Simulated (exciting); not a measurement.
# CsI: the I L₃ edge from the Bethe–Salpeter equation, part 2 of 3

Wanted: the near-edge spectrum and the bound core excitons at the I L₃ edge of CsI.

exciting sodium; X-ray absorption, core-level Bethe-Salpeter equation, exchange and statically screened direct term, Tamm-Dancoff, all-electron LAPW+lo PBEsol.

So far. Step 3 (A richer basis for the empty states): Against the first ground state the total energy moves by -8 meV an atom and the gap by 0.00 eV.

## (4) Screening, kernels and BSE for I atom 2

The absorber has 8 Cs at 3.95 Å (cubic, site symmetry m-3m).

input.xml reads:

```
<input>
  <title>CsI</title>
  <structure speciespath="." autormt="false" epslat="1.0e-5">
    <crystal>
      <basevect>8.6298122917 0.0000000000 0.0000000000</basevect>
      <basevect>0.0000000000 8.6298122917 0.0000000000</basevect>
      <basevect>0.0000000000 0.0000000000 8.6298122917</basevect>
    </crystal>
    <species speciesfile="Cs.xml" rmt="2.464">
      <atom coord="0.0000000000 0.0000000000 0.0000000000"/>
    </species>
    <species speciesfile="I.xml" rmt="2.300">
      <atom coord="0.5000000000 0.5000000000 0.5000000000"/>
    </species>
  </structure>
  <groundstate do="skip" xctype="GGA_PBE_SOL" ngridk="3 3 3" rgkmax="7" gmaxvr="14" nempty="8" swidth="0.001" maxscl="100" epsengy="1e-5"/>
  <xs xstype="BSE" ngridk="3 3 3" ngridq="3 3 3" vkloff="0.097 0.273 0.493" rgkmax="7" nempty="49" gqmax="3" lmaxapwwf="5" lmaxemat="3" broad="0.05659" tevout="true">
    <energywindow intv="163.933 165.550" points="439"/>
    <screening screentype="full" nempty="74"/>
    <BSE xas="true" xasspecies="2" xasatom="1" xasedge="L3" bsetype="singlet" nstlxas="1 45"/>
    <qpointset>
      <qpoint>0 0 0</qpoint>
    </qpointset>
    <plan>
      <doonly task="xsgeneigvec"/>
      <doonly task="writepmatxs"/>
      <doonly task="scrgeneigvec"/>
      <doonly task="scrwritepmat"/>
      <doonly task="screen"/>
      <doonly task="scrcoulint"/>
    </plan>
  </xs>
</input>
```

input.xml for the exchange start (cutoff and plan only) reads:

```
  gqmax="2"
  <plan>
    <doonly task="exccoulint"/>
  </plan>
```

input.xml for the last start (plan only) reads:

```
  <plan>
    <doonly task="bse"/>
  </plan>
```

On the command line:

```sh
$ OMP_NUM_THREADS=1 mpirun -n 4 exciting
$ OMP_NUM_THREADS=1 mpirun -n 4 exciting
$ OMP_NUM_THREADS=4 exciting
```

Numbers of over 12 decimals in the logs are rounded to 6 here.

The program printed:

```text
| EXCITING SODIUM started for task xsgeneigvec ( 301)                          =
One-shot GS runs for BSE calculations
One-shot GS runs for k+qmt/2 grids
Info(xsgeneigvec): Generating eigenvectors for Q-point      1
Info(xsgeneigvec): Generation of eigenvectors finished
| EXCITING SODIUM started for task writepmatxs ( 320)                          =
Info(writepmatxs): Momentum matrix elements finished
| EXCITING SODIUM started for task scrgeneigvec ( 401)                         =
One-shot GS runs for BSE calculations
One-shot GS runs for k+qmt/2 grids
Info(xsgeneigvec): Generating eigenvectors for Q-point      1
Using screening GS parameters.
Info(xsgeneigvec): Generation of eigenvectors finished
| EXCITING SODIUM started for task scrwritepmat ( 420)                         =
Info(writepmatxs): Momentum matrix elements finished
Info(scrwritepmat): Momentum matrix elements for screening finished
| EXCITING SODIUM started for task screen ( 430)                               =
Info(screenlauncher): Calculating screening for unshifted q-grid.
Info(screenlauncher): Number of q points:       4
Info(screenlauncher): lowest (partially)  unoccupied state:     19
Info(screenlauncher): highest (partially) occupied state  :     18
Info(screenlauncher): number of occupied states considered:   18
Info(screenlauncher): number of unoccupied states considered:   75
Info(screenlauncher): Starting loop over q-points
Info(screenlauncher): Screening for unshifted q-grid finished
Info(screenlauncher): Screening finished
| EXCITING SODIUM started for task scrcoulint ( 440)                           =
Info(scrcoulintlauncher): Setting up screened Coulomb interaction matrix W.
Info(scrcoulintlauncher): Using momentum transfer vectors from list :   1 to  1
Info(scrcoulintlauncher): Calculating screened Coulomb interaction matrix W
Info(scrcoulintlauncher): Momentum transfer list index: iqmt=  1
Info(scrcoulintlauncher): Momentum transfer: vqmtl=   0.000   0.000   0.000
Info(scrcoulintlauncher): Calculating RR block of W
Info(scrcoulint): Inspecting occupations...
Info(setranges_modxs): Number of non-reduced k-points:       27
Info(setranges_modxs): Number of states considered:       68
Info(setranges_modxs): Number of (partially) occupied states:       36
Info(setranges_modxs): Highest (partially) occupied states:       18
Info(setranges_modxs): Number of (partially) unoccupied states:       50
Info(setranges_modxs): Lowest (partially) unoccupied states:       19
Info(scrcoulint): Selecting transitions...
Info(select_transitions): Inspecting transitions in the  band interval:
  lowest occupied state:   7
  highest occupied state:  10
  lowest unoccupied state:  19
  highest unoccupied state:  63
  Opening gap with a scissor of:      0.000/H      0.000/eV
Info(select_transitions): Number of participating transitions:    4860
Info(scrcoulint): Size of file SCCLI will be about     0.182498 GB
Info(scrcoulint): Using q-grid
Info(scrcoulint): Number of reduced q-points:      4
Info(scrcoulint): Number of non-reduced q-points:     27
Info(scrcoulint): Calculating W(G1,G2,qr) fourier coefficients
Info(scrcoulint): Calculating W matrix elements
Info(scrcoulintlauncher): Screened coulomb interaction finished for iqmt=   1
| EXCITING SODIUM started for task exccoulint ( 441)                           =
Info(exccoulintlauncher): Setting up exchange interaction matrix V.
Info(exccoulintlauncher): Using momentum transfer vectors from list :   1 to  1
Info(exccoulintlauncher):Calculating exchange interaction matrix V
Info(exccoulintlauncher): Momentum transfer list index: iqmt=  1
Info(exccoulintlauncher): Momentum transfer: vqmtl=   0.000   0.000   0.000
Info(exccoulintlauncher): Calculating RR block of V
Info(exccoulint): Inspecting occupations...
Info(setranges_modxs): Number of non-reduced k-points:       27
Info(setranges_modxs): Number of states considered:       68
Info(setranges_modxs): Number of (partially) occupied states:       36
Info(setranges_modxs): Highest (partially) occupied states:       18
Info(setranges_modxs): Number of (partially) unoccupied states:       50
Info(setranges_modxs): Lowest (partially) unoccupied states:       19
Info(exccoulint): Selecting transitions...
Info(select_transitions): Inspecting transitions in the  band interval:
  lowest occupied state:   7
  highest occupied state:  10
  lowest unoccupied state:  19
  highest unoccupied state:  63
  Opening gap with a scissor of:      0.000/H      0.000/eV
Info(select_transitions): Number of participating transitions:    4860
Info(exccoulint): Size of file EXCLI will be about     0.182498 GB
Info(exccoulint): Generating plane wave matrix elements for momentum transfer iqmt=   1
  Timing (in seconds)	   :     368.172
Info(exccoulint): Generating V matrix elements
Info(exccoulint): Zeroing Coulomb potential at G+qmt index:  1
Info(exccoulintlauncher): Exchange interaction finished for iqmt=   1
| EXCITING SODIUM started for task bse ( 445)                                  =
Info(bselauncher): Init time:    1.012916
Info(bselauncher): Setting up and diagonalizing BSE Hamiltonian.
Info(bselauncher): Using momentum transfer vectors from list :   1 to  1
Info(bselauncher): Distributing qmt-points over   1 processes.
Info(bselauncher): BSE type: singlet
Info(bselauncher): Momentum transfer list index: iqmt=  1
Info(bselauncher): Momentum transfer: vqmtl=   0.000   0.000   0.000
Info(bse): Inspecting occupations...
Info(setranges_modxs): Number of non-reduced k-points:       27
Info(setranges_modxs): Number of states considered:       68
Info(setranges_modxs): Number of (partially) occupied states:       36
Info(setranges_modxs): Highest (partially) occupied states:       18
Info(setranges_modxs): Number of (partially) unoccupied states:       50
Info(setranges_modxs): Lowest (partially) unoccupied states:       19
Info(select_transitions): Inspecting transitions in the  band interval:
  lowest occupied state:   7
  highest occupied state:  10
  lowest unoccupied state:  19
  highest unoccupied state:  63
  Opening gap with a scissor of:      0.000/H      0.000/eV
Info(select_transitions): Number of participating transitions:    4860
Info(bse): Selecting transitions...
Info(bse):bsegap (eV):  4473.366220
Info(bse): Assembling BSE matrix
  RR/RA blocks of global BSE-Hamiltonian:
  Size of the Hamiltonian:    4860
  Number of k-points:      27
  Distributing matrix to   1 processes
  Local matrix shape   4860 x  4860
Info(bse): max local RAM needed for BSE matrices ~     0.351959 GB
Info(setup_bse_block): Setting up RR part of hamiltonian
Info(setup_bse_block): Singlet spin state
Info(bse): Diagonalizing RR Hamiltonian (TDA)
Info(bse): Invoking Lapack routine ZHEEVR
      4860 eigen solutions found in the interval:
         i1=       1 i2=    4860
Info(bse): Writing excition energies and oscillator strengths to text file.
Info(makespectrum_dist): Making spectrum using formula for coupling with time reversed AR basis.
Info(makespectrum_dist): Using formalism for vanishing momentum transfer.
Info(writederived): Writing quantities derived from the macroscopic dielectric function.
Info(bselauncher): Spectrum finished for iqmt=  1
Info(bselauncher): All done for BSE type singlet
```

It took 9.3 min on 4 MPI ranks of Arm Neoverse V2, shared host.

Wall time by task: xsgeneigvec 6.4 s, writepmatxs 6.1 s, scrgeneigvec 3.1 s, scrwritepmat 2.5 s, screen 20 s, scrcoulint 81 s, exccoulint 6.2 min, bse 62 s.

The I L₃ spectrum of I atom 2 (energy from the Kohn–Sham onset, core level to the lowest empty state found on the meshes used, 4472.84 eV; the ground-state mesh sets it, and the shifted mesh has its lowest transition 0.52 eV above it; Im ε scaled to the maximum of the singlet run; cut below the end of the band set):

| E (eV) | Im ε |
| --- | --- |
| -12.0 | 0.03 |
| -11.5 | 0.03 |
| -11.0 | 0.03 |
| -10.5 | 0.03 |
| -10.0 | 0.04 |
| -9.5 | 0.04 |
| -9.0 | 0.04 |
| -8.5 | 0.05 |
| -8.0 | 0.05 |
| -7.5 | 0.06 |
| -7.0 | 0.06 |
| -6.5 | 0.07 |
| -6.0 | 0.08 |
| -5.5 | 0.09 |
| -5.0 | 0.10 |
| -4.5 | 0.11 |
| -4.0 | 0.13 |
| -3.5 | 0.16 |
| -3.0 | 0.19 |
| -2.5 | 0.23 |
| -2.0 | 0.30 |
| -1.5 | 0.39 |
| -1.0 | 0.50 |
| -0.5 | 0.61 |
| 0.0 | 0.68 |
| 0.5 | 0.72 |
| 1.0 | 0.73 |
| 1.5 | 0.72 |
| 2.0 | 0.72 |
| 2.5 | 0.73 |
| 3.0 | 0.75 |
| 3.5 | 0.79 |
| 4.0 | 0.85 |
| 4.5 | 0.89 |
| 5.0 | 0.91 |
| 5.5 | 0.91 |
| 6.0 | 0.90 |
| 6.5 | 0.91 |
| 7.0 | 0.92 |
| 7.5 | 0.94 |
| 8.0 | 0.94 |
| 8.5 | 0.95 |
| 9.0 | 0.96 |
| 9.5 | 0.99 |
| 10.0 | 1.00 |
| 10.5 | 0.97 |
| 11.0 | 0.91 |
| 11.5 | 0.85 |
| 12.0 | 0.80 |
| 12.5 | 0.77 |
| 13.0 | 0.74 |
| 13.5 | 0.71 |
| 14.0 | 0.69 |
| 14.5 | 0.68 |
| 15.0 | 0.68 |
| 15.5 | 0.67 |
| 16.0 | 0.65 |
| 16.5 | 0.63 |
| 17.0 | 0.61 |
| 17.5 | 0.59 |
| 18.0 | 0.59 |
| 18.5 | 0.59 |
| 19.0 | 0.61 |
| 19.5 | 0.63 |
| 20.0 | 0.65 |
| 20.5 | 0.65 |
| 21.0 | 0.62 |

Maxima (height): 9.8 eV (1.00) and 20.3 eV (0.65).

The Hamiltonian has 4860 rows. The lowest groups of eigenvalues and the brightest ones, on the scale above (the program counts from the shifted mesh's onset, 0.52 eV higher). Core spinors bring spin-forbidden partners, so dark means forbidden by spin or by symmetry, and the shifted mesh splits states that symmetry would keep together:

| energy (eV) | states within 10 meV | relative strength |
| --- | --- | --- |
| -0.750 | 4 | 0.60 |
| -0.438 | 8 | 1.00 |
| -0.255 | 4 | 0.68 |
| -0.179 | 4 | 0.70 |
| -0.128 | 4 | 0.95 |
| -0.072 | 4 | 0.017 |
| 4.234 | 8 | 0.77 |
| 4.528 | 4 | 0.59 |

## (5) Independent particles

Changes to input.xml since step 4:

```diff
@@ -19,3 +19,3 @@
     <screening screentype="full" nempty="74"/>
-    <BSE xas="true" xasspecies="2" xasatom="1" xasedge="L3" bsetype="singlet" nstlxas="1 45"/>
+    <BSE xas="true" xasspecies="2" xasatom="1" xasedge="L3" bsetype="IP" nstlxas="1 45"/>
     <qpointset>
@@ -24,8 +24,3 @@
     <plan>
-      <doonly task="xsgeneigvec"/>
-      <doonly task="writepmatxs"/>
-      <doonly task="scrgeneigvec"/>
-      <doonly task="scrwritepmat"/>
-      <doonly task="screen"/>
-      <doonly task="scrcoulint"/>
+      <doonly task="bse"/>
     </plan>
```

On the command line:

```sh
$ OMP_NUM_THREADS=4 exciting
```

The program printed:

```text
| EXCITING SODIUM started for task bse ( 445)                                  =
Info(bselauncher): Init time:    1.013273
Info(bselauncher): Setting up and diagonalizing BSE Hamiltonian.
Info(bselauncher): Using momentum transfer vectors from list :   1 to  1
Info(bselauncher): Distributing qmt-points over   1 processes.
Info(bselauncher): BSE type: IP
Info(bselauncher): Momentum transfer list index: iqmt=  1
Info(bselauncher): Momentum transfer: vqmtl=   0.000   0.000   0.000
Info(bse): Inspecting occupations...
Info(setranges_modxs): Number of non-reduced k-points:       27
[...]
highest unoccupied state:  63
  Opening gap with a scissor of:      0.000/H      0.000/eV
Info(select_transitions): Number of participating transitions:    4860
Info(bse): Selecting transitions...
Info(bse):bsegap (eV):  4473.366220
Info(bse): IP requested, nothing much to do
Info(bse): Writing excition energies and oscillator strengths to text file.
Info(makespectrum_dist): Making spectrum using formula for coupling with time reversed AR basis.
Info(makespectrum_dist): Using formalism for vanishing momentum transfer.
Info(writederived): Writing quantities derived from the macroscopic dielectric function.
Info(bselauncher): Spectrum finished for iqmt=  1
Info(bselauncher): All done for BSE type IP
```

Elapsed: 3 s, on 4 threads.

Maxima (height): 12.0 eV (1.03). The spectrum differs from the singlet run by 37 % r.m.s. Moving the earlier curve by +4.8 eV leaves 13 %. The highest maximum lies at 12.0 eV (1.03), against 9.8 eV (1.00).

## (6) Exchange alone

Changes to input.xml since step 5:

```diff
@@ -19,3 +19,3 @@
     <screening screentype="full" nempty="74"/>
-    <BSE xas="true" xasspecies="2" xasatom="1" xasedge="L3" bsetype="IP" nstlxas="1 45"/>
+    <BSE xas="true" xasspecies="2" xasatom="1" xasedge="L3" bsetype="RPA" nstlxas="1 45"/>
     <qpointset>
```

On the command line:

```sh
$ OMP_NUM_THREADS=4 exciting
```

The program printed:

```text
| EXCITING SODIUM started for task bse ( 445)                                  =
Info(bselauncher): Init time:    1.019348
Info(bselauncher): Setting up and diagonalizing BSE Hamiltonian.
Info(bselauncher): Using momentum transfer vectors from list :   1 to  1
Info(bselauncher): Distributing qmt-points over   1 processes.
Info(bselauncher): BSE type: RPA
Info(bselauncher): Momentum transfer list index: iqmt=  1
Info(bselauncher): Momentum transfer: vqmtl=   0.000   0.000   0.000
Info(bse): Inspecting occupations...
Info(setranges_modxs): Number of non-reduced k-points:       27
[...]
Info(setup_bse_block): Setting up RR part of hamiltonian
Info(setup_bse_block): Using RPA approximation
Info(bse): Diagonalizing RR Hamiltonian (TDA)
Info(bse): Invoking Lapack routine ZHEEVR
      4860 eigen solutions found in the interval:
         i1=       1 i2=    4860
Info(bse): Writing excition energies and oscillator strengths to text file.
Info(makespectrum_dist): Making spectrum using formula for coupling with time reversed AR basis.
Info(makespectrum_dist): Using formalism for vanishing momentum transfer.
Info(writederived): Writing quantities derived from the macroscopic dielectric function.
Info(bselauncher): Spectrum finished for iqmt=  1
Info(bselauncher): All done for BSE type RPA
```

Run time: 64 s. Hardware: 4 threads.

Maxima (height): 12.0 eV (1.03). The spectrum is that of the independent-particle run within 1 %.

## (7) Local-field cutoff

Changed against the first singlet run: cutoff of the screened term (bohr⁻¹) from 3 to 4.

Changes to input.xml since step 6:

```diff
@@ -16,6 +16,6 @@
   <groundstate do="skip" xctype="GGA_PBE_SOL" ngridk="3 3 3" rgkmax="7" gmaxvr="14" nempty="8" swidth="0.001" maxscl="100" epsengy="1e-5"/>
-  <xs xstype="BSE" ngridk="3 3 3" ngridq="3 3 3" vkloff="0.097 0.273 0.493" rgkmax="7" nempty="49" gqmax="3" lmaxapwwf="5" lmaxemat="3" broad="0.05659" tevout="true">
+  <xs xstype="BSE" ngridk="3 3 3" ngridq="3 3 3" vkloff="0.097 0.273 0.493" rgkmax="7" nempty="49" gqmax="4" lmaxapwwf="5" lmaxemat="3" broad="0.05659" tevout="true">
     <energywindow intv="163.933 165.550" points="439"/>
     <screening screentype="full" nempty="74"/>
-    <BSE xas="true" xasspecies="2" xasatom="1" xasedge="L3" bsetype="RPA" nstlxas="1 45"/>
+    <BSE xas="true" xasspecies="2" xasatom="1" xasedge="L3" bsetype="singlet" nstlxas="1 45"/>
     <qpointset>
@@ -24,3 +24,5 @@
     <plan>
-      <doonly task="bse"/>
+      <doonly task="xsgeneigvec"/>
+      <doonly task="screen"/>
+      <doonly task="scrcoulint"/>
     </plan>
```

input.xml for the exchange start (cutoff and plan only) reads:

```
  gqmax="2"
  <plan>
    <doonly task="exccoulint"/>
  </plan>
```

input.xml for the last start (plan only) reads:

```
  <plan>
    <doonly task="bse"/>
  </plan>
```

On the command line:

```sh
$ OMP_NUM_THREADS=1 mpirun -n 4 exciting
$ OMP_NUM_THREADS=1 mpirun -n 4 exciting
$ OMP_NUM_THREADS=4 exciting
```

The program printed:

```text
| EXCITING SODIUM started for task xsgeneigvec ( 301)                          =
One-shot GS runs for BSE calculations
One-shot GS runs for k+qmt/2 grids
Info(xsgeneigvec): Generating eigenvectors for Q-point      1
Info(xsgeneigvec): Generation of eigenvectors finished
| EXCITING SODIUM started for task screen ( 430)                               =
Info(screenlauncher): Calculating screening for unshifted q-grid.
Info(screenlauncher): Number of q points:       4
Info(screenlauncher): lowest (partially)  unoccupied state:     19
[...]
Info(setup_bse_block): Setting up RR part of hamiltonian
Info(setup_bse_block): Singlet spin state
Info(bse): Diagonalizing RR Hamiltonian (TDA)
Info(bse): Invoking Lapack routine ZHEEVR
      4860 eigen solutions found in the interval:
         i1=       1 i2=    4860
Info(bse): Writing excition energies and oscillator strengths to text file.
Info(makespectrum_dist): Making spectrum using formula for coupling with time reversed AR basis.
Info(makespectrum_dist): Using formalism for vanishing momentum transfer.
Info(writederived): Writing quantities derived from the macroscopic dielectric function.
Info(bselauncher): Spectrum finished for iqmt=  1
Info(bselauncher): All done for BSE type singlet
```

It took 13 min on 4 MPI ranks.

Wall time by task: xsgeneigvec 7.9 s, screen 48 s, scrcoulint 3.7 min, exccoulint 6.9 min, bse 82 s.

The spectrum differs from the singlet run by 3 % r.m.s. The first bright state moves from -0.75 to -0.69 eV. 

| E (eV) | first run | this run |
| --- | --- | --- |
| -12.0 | 0.03 | 0.03 |
| -11.0 | 0.03 | 0.03 |
| -10.0 | 0.04 | 0.04 |
| -9.0 | 0.04 | 0.04 |
| -8.0 | 0.05 | 0.05 |
| -7.0 | 0.06 | 0.06 |
| -6.0 | 0.08 | 0.08 |
| -5.0 | 0.10 | 0.10 |
| -4.0 | 0.13 | 0.14 |
| -3.0 | 0.19 | 0.20 |
| -2.0 | 0.30 | 0.31 |
| -1.0 | 0.50 | 0.52 |
| 0.0 | 0.68 | 0.72 |
| 1.0 | 0.73 | 0.76 |
| 2.0 | 0.72 | 0.75 |
| 3.0 | 0.75 | 0.78 |
| 4.0 | 0.85 | 0.88 |
| 5.0 | 0.91 | 0.94 |
| 6.0 | 0.90 | 0.92 |
| 7.0 | 0.92 | 0.94 |
| 8.0 | 0.94 | 0.95 |
| 9.0 | 0.96 | 0.97 |
| 10.0 | 1.00 | 0.99 |
| 11.0 | 0.91 | 0.89 |
| 12.0 | 0.80 | 0.79 |
| 13.0 | 0.74 | 0.73 |
| 14.0 | 0.69 | 0.68 |
| 15.0 | 0.68 | 0.67 |
| 16.0 | 0.65 | 0.64 |
| 17.0 | 0.61 | 0.60 |
| 18.0 | 0.59 | 0.57 |
| 19.0 | 0.61 | 0.59 |
| 20.0 | 0.65 | 0.62 |
| 21.0 | 0.62 | 0.60 |

(Continued in part 3 of 3.)

[Banner, clock and machine lines of the logs are left out without a mark of their own.]

[Logs are printed without paths, hosts, clocks, repeated set-up lines and the standing remarks that a program may print on its own settings, such as how far it seeks lower states.]

[Hosts, paths, dates, database ids (printed as entryN), source tags and the programs' standing remarks are cut or masked in the printed files.]
